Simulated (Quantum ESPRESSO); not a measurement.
**InP (F-43m): modes at Γ and the response to a field**

Aim: the zone-centre modes of InP (F-43m).

Program: Quantum ESPRESSO 7.5. Level of theory: DFT LDA, scalar-relativistic, plane waves, PseudoDojo norm-conserving pseudopotentials. Results are calculated unless marked as measured.

**What experiment says.**

For InP, zinc blende (bulk InP reference crystal), “Universal growth of ultra-thin III–V semiconductor single crystals” (2020, pmc:7414113) gives, by Raman, 532 nm excitation: Raman mode (TO, bulk) 306 cm⁻¹ [bulk reference spectrum shown in the supplement; assignment to TO implied by order].

Most raw output is cut from this account.

The database entry behind the starting cell differs from later determinations by our own check (0.1 to 0.3 % short, probably kX units), so it need not match the best structure at ambient conditions.

### Step 1. Set-up

It takes space group F-43m (No. 216, cubic). Conventional cell: a = 5.861 Å, b = 5.861 Å, c = 5.861 Å, α = 90.00°, β = 90.00°, γ = 90.00°. Nearest to In lie 4 P at 2.54 Å. P has 4 In at 2.54 Å nearest. Farther neighbours are not listed.

Coordinates:

```cif
data_structure
_symmetry_space_group_name_H-M 'F-43m'
_symmetry_Int_Tables_number 216
_cell_length_a 5.8610
_cell_length_b 5.8610
_cell_length_c 5.8610
_cell_angle_alpha 90.000
_cell_angle_beta 90.000
_cell_angle_gamma 90.000
_cell_volume 201.33
loop_
_atom_site_label
_atom_site_type_symbol
_atom_site_symmetry_multiplicity
_atom_site_Wyckoff_symbol
_atom_site_fract_x
_atom_site_fract_y
_atom_site_fract_z
_atom_site_occupancy
In1 In 4 a 0.00000 0.00000 0.00000 1
P1 P 4 d 0.25000 0.25000 0.75000 1
```

### Step 2. A first look

Before anything dear is run, a loose run with smearing shows whether this is a metal and how far the cell is from rest.

probe.in reads:

```
&control
   calculation = 'scf'
   prefix = 'x'
   outdir = './tmp'
   pseudo_dir = './pseudo'
   tprnfor = .true.
   tstress = .true.
   verbosity = 'high'
/
&system
   ibrav = 0
   nat = 2
   ntyp = 2
   ecutwfc = 77.0
   occupations = 'smearing'
   smearing = 'gaussian'
   degauss = 0.01
/
&electrons
   conv_thr = 1.0d-07
   mixing_beta = 0.7
   electron_maxstep = 100
/
ATOMIC_SPECIES
 In    114.8180  In.upf
 P      30.9738  P.upf
CELL_PARAMETERS angstrom
    -2.930500000    0.000000000    2.930500000
     0.000000000    2.930500000    2.930500000
    -2.930500000    2.930500000    0.000000000
ATOMIC_POSITIONS crystal
 In     0.000000000   0.000000000   0.000000000
 P      0.250000000   0.250000000   0.250000000
K_POINTS automatic
 6 6 6 1 1 1
```

On the command line:

```
$ OMP_NUM_THREADS=1 mpirun -n 4 pw.x -nk 4 -in probe.in > probe.out
```

Run time: 4.8 s. Hardware: 4 MPI ranks of Arm Neoverse V2, shared host; 19 s of CPU time.

This step gave:

```
volume per atom   : 25.17 Å³
pressure          : -1.373 GPa
gap on the k-mesh : 1.298 eV
```

A gap of 1.3 eV opens on this mesh, so the crystal is taken as an insulator; the start stands at -1.4 GPa.

### Step 3. Relaxation

The relaxation runs at a cutoff a fifth above that of the response, since stress converges more slowly with the basis than frequencies do. Forces and stress are brought to rest with tight thresholds.

relax.in reads:

```
&control
   calculation = 'vc-relax'
   prefix = 'x'
   outdir = './tmp'
   pseudo_dir = './pseudo'
   tprnfor = .true.
   tstress = .true.
   forc_conv_thr = 2.0d-05
   etot_conv_thr = 1.0d-07
   nstep = 40
/
&system
   ibrav = 0
   nat = 2
   ntyp = 2
   ecutwfc = 92
   occupations = 'fixed'
   nbnd = 11
/
&electrons
   conv_thr = 1.0d-11
   mixing_beta = 0.7
   electron_maxstep = 100
/
&ions
/
&cell
   press_conv_thr = 0.2
/
ATOMIC_SPECIES
 In    114.8180  In.upf
 P      30.9738  P.upf
CELL_PARAMETERS angstrom
    -2.930500000    0.000000000    2.930500000
     0.000000000    2.930500000    2.930500000
    -2.930500000    2.930500000    0.000000000
ATOMIC_POSITIONS crystal
 In     0.000000000   0.000000000   0.000000000
 P      0.250000000   0.250000000   0.250000000
K_POINTS automatic
 8 8 8 1 1 1
```

On the command line:

```
$ OMP_NUM_THREADS=1 mpirun -n 4 pw.x -nk 4 -in relax.in > relax.out
```

Run time: 61 s. Hardware: 4 MPI ranks; 4.1 min of CPU time.

The steps of the relaxation:

```
step  energy less that of the first step (eV)  largest force (eV/Å)  pressure (GPa)  volume (Å³)
   1                                   0.0000                0.0000           -1.33        50.33
   2                                  -0.0024                0.0000           -0.88        49.99
   3                                  -0.0041                0.0000           -0.18        49.48
   4                                  -0.0041                0.0000            0.00        49.35
   5                                  -0.0041                0.0000            0.00        49.35
   6                                  -0.0041                0.0000            0.00        49.35
```

```
conventional cell, symmetrised  before  after  change
                         a (Å)   5.861  5.823  -0.7 %
                         b (Å)   5.861  5.823  -0.7 %
                         c (Å)   5.861  5.823  -0.7 %
              volume (Å³/atom)   25.17  24.68  -1.9 %
```

Final coordinates:

```
CELL_PARAMETERS angstrom
-2.91138 0.00000 2.91138
0.00000 2.91138 2.91138
-2.91138 2.91138 0.00000
ATOMIC_POSITIONS crystal
In 0.00000 0.00000 0.00000
P 0.25000 0.25000 0.25000
```

The last row of the table of steps is pw.x's closing run on a basis chosen anew for the final cell, so its energy can jump.

Numbers from this step:

- volume per atom: 24.68 Å³
- pressure: 0.003000 GPa
- gap on the k-mesh: 1.156 eV

The volume changes by -1.9 % from the cell with which this run began.

### Step 4. Ground state

The response is built on this ground state, so it is converged far tighter than an energy would need. With a gap, occupations are fixed, which also allows the response to an electric field.

scf.in reads:

```
&control
   calculation = 'scf'
   prefix = 'x'
   outdir = './tmp'
   pseudo_dir = './pseudo'
   tprnfor = .true.
   tstress = .true.
/
&system
   ibrav = 0
   nat = 2
   ntyp = 2
   ecutwfc = 77.0
   occupations = 'fixed'
   nbnd = 11
/
&electrons
   conv_thr = 1.0d-12
   mixing_beta = 0.7
   electron_maxstep = 100
/
ATOMIC_SPECIES
 In    114.8180  In.upf
 P      30.9738  P.upf
CELL_PARAMETERS angstrom
    -2.911375987    0.000000000    2.911375987
     0.000000000    2.911375987    2.911375987
    -2.911375987    2.911375987    0.000000000
ATOMIC_POSITIONS crystal
 In     0.000000000   0.000000000   0.000000000
 P      0.250000000   0.250000000   0.250000000
K_POINTS automatic
 8 8 8 1 1 1
```

On the command line:

```
$ OMP_NUM_THREADS=1 mpirun -n 4 pw.x -nk 4 -in scf.in > scf.out
```

Run time: 13 s. Hardware: 4 MPI ranks; 50 s of CPU time.

Read from the output:

| Item | Value |
| --- | --- |
| pressure | 0 GPa |

The cell stands at 0 GPa, close enough for phonons.

### Step 5. Linear response at Γ

At q = 0 one unit cell holds all displacements; symmetry groups them into irreducible representations that are solved one by one. The response to a field gives ε∞ and the Born charges, which polar modes need.

ph.in reads:

```
phonons
&inputph
   prefix = 'x'
   outdir = './tmp'
   fildyn = 'g.dyn'
   tr2_ph = 1.0d-18
   epsil = .true.
/
0.000000000000 0.000000000000 0.000000000000
```

On the command line:

```
$ OMP_NUM_THREADS=1 mpirun -n 4 ph.x -nk 4 -in ph.in > ph.out
```

Wall time 4.9 min (4 MPI ranks).

This step gave:

* miss of the charge sum rule: 0.001010 e
* largest acoustic frequency at the zone centre before the sum rule: 2.3 cm⁻¹
* highest optical zone-centre mode (no LO-TO term): 304.1 cm⁻¹
* lowest optical zone-centre mode: 304.1 cm⁻¹
* mean high-frequency dielectric constant: 11.53
* largest Born charge in size (third of the trace): 2.462 e

Born charge (rows field, columns displacement), before the sum rule (e), principal values of the symmetric part by kind of site:

```
atom  atoms with these values    low  middle   high   mean
 In1                        1   2.46    2.46   2.46   2.46
  P2                        1  -2.46   -2.46  -2.46  -2.46
```

In full for P2:

```
-2.46  0.00  0.00
 0.00 -2.46  0.00
 0.00  0.00 -2.46
```

High-frequency dielectric tensor:

```
11.53  0.00  0.00
 0.00 11.53  0.00
 0.00  0.00 11.53
```

The acoustic modes at Γ come out as far as 2.3 cm⁻¹ from zero, where they should vanish, a small numerical error; the Born charges miss their sum rule by 0.0010 e, which is good.

### Step 6. Zone-centre analysis

A rigid shift of the crystal must cost nothing, but grids and finite bases break this; the acoustic sum rule is imposed before the matrix is diagonalised again. With Born charges the intensities follow, and the static dielectric tensor.

dynmat.in reads:

```
&input
   fildyn = 'g.dyn'
   asr = 'simple'
   fileig = 'dynmat.eig'
   lperm = .true.
/
```

On the command line:

```
$ dynmat.x -in dynmat.in > dynmat.out
```

It took 0.47 s on 1 thread.

This step gave:

```
mean static dielectric constant : 14.21
```

Unit eigenvectors of the mass-weighted matrix after the sum rule; no LO-TO term. Modes at Γ, with each element's share of the kinetic energy:

```
mode  frequency (cm⁻¹)  symmetry  In %  P %
   1               0.0  acoustic    79   21
   2               0.0  acoustic    79   21
   3               0.0  acoustic    79   21
   4             304.2        T2    21   79
   5             304.2        T2    21   79
   6             304.2        T2    21   79
```

Displacements in mode 6 (304.2 cm⁻¹), the largest set to 1:
```
In1 -0.27 -0.09  0.00
P2   1.00  0.34  0.00
```

Degenerate modes summed, no LO-TO term. Lines of the infrared spectrum (strongest = 100):

```
position (cm⁻¹)  lines merged  label  IR intensity, relative
            304             3     T2                     100
```

Static dielectric tensor (ions relaxed, fixed cell):

```
14.21  0.00  0.00
 0.00 14.21  0.00
 0.00  0.00 14.21
```

The rule moves no optical mode by more than 0.1 cm⁻¹.

### Step 7. Modes along a direction of q (1 0 0)

A longitudinal polar mode sets up a macroscopic field that stiffens it; the term hangs on the direction from which q goes to zero.

dynmat.in reads:

```
&input
   fildyn = 'g.dyn'
   asr = 'simple'
   fileig = 'dynmat.eig'
   q(1) = 1.0
   q(2) = 0.0
   q(3) = 0.0
/
```

On the command line:

```
$ dynmat.x -in dynmat.in > dynmat.out
```

Run time: 0.47 s. Hardware: 1 thread.

Numbers from this step:

- highest mode moved by the LO-TO term: 337.6 cm⁻¹

Zone-centre frequencies as printed; negative means imaginary. Modes:

```
mode  frequency (cm⁻¹)
   1                 0
   2                 0
   3                 0
   4             304.1
   5             304.1
   6             337.6
```

The field moves one mode, from 304 to 338 cm⁻¹; the others stay.

### Step 8. Summary of results

```
space group after relaxation                                           : F-43m
volume per atom                                                        : 24.7 Å³
gap on the k-mesh                                                      : 1.16 eV
highest optical zone-centre mode (no LO-TO term)                       : 304.1 cm⁻¹
highest mode moved by the LO-TO term                                   : 337.6 cm⁻¹
mean high-frequency dielectric constant                                : 11.5
largest Born charge in size (third of the trace)                       : 2.46 e
mean static dielectric constant                                        : 14.2
imaginary optical modes at the zone centre (no q mesh in this session) : none
```

**Reading.** At the LDA level the optical modes of InP (F-43m) at the zone centre (no LO-TO term) lie at 304 cm⁻¹. Along the directions run, the highest mode that the macroscopic field moves lies at 338 cm⁻¹. Lattice motion raises the mean dielectric constant from 11.53 to 14.21. The Born charge of In is 2.461 e against a formal charge of +3, somewhat under it. The Lyddane-Sachs-Teller relation holds: (ωLO/ωTO)² is 1.23 and ε₀/ε∞ is 1.23. These are harmonic frequencies at zero temperature: anharmonic shifts and linewidths and thermal expansion are left out.

Computed beside measured:

| quantity | measured | LDA PseudoDojo norm-conserving, Quantum ESPRESSO |
| --- | --- | --- |
| Raman mode, TO, bulk (cm⁻¹) | 306 | 304 (-0.6 %) |

Measured values from pmc:7414113 (2020).

Verdict: The Raman mode is off by -0.6 %: good agreement. The grades are ours: good and fair within 3 and 7 % for the Raman mode. Zero-point motion and thermal expansion are not in the computed Raman mode.

[Host names and launcher messages were left out of these logs when they were recorded.]

[Logs are printed without paths, hosts, clocks, repeated set-up lines and the standing remarks that a program may print on its own settings, such as how far it seeks lower states.]

[Hosts, paths, dates, database ids (printed as entryN), source tags and the programs' standing remarks are cut or masked in the printed files.]
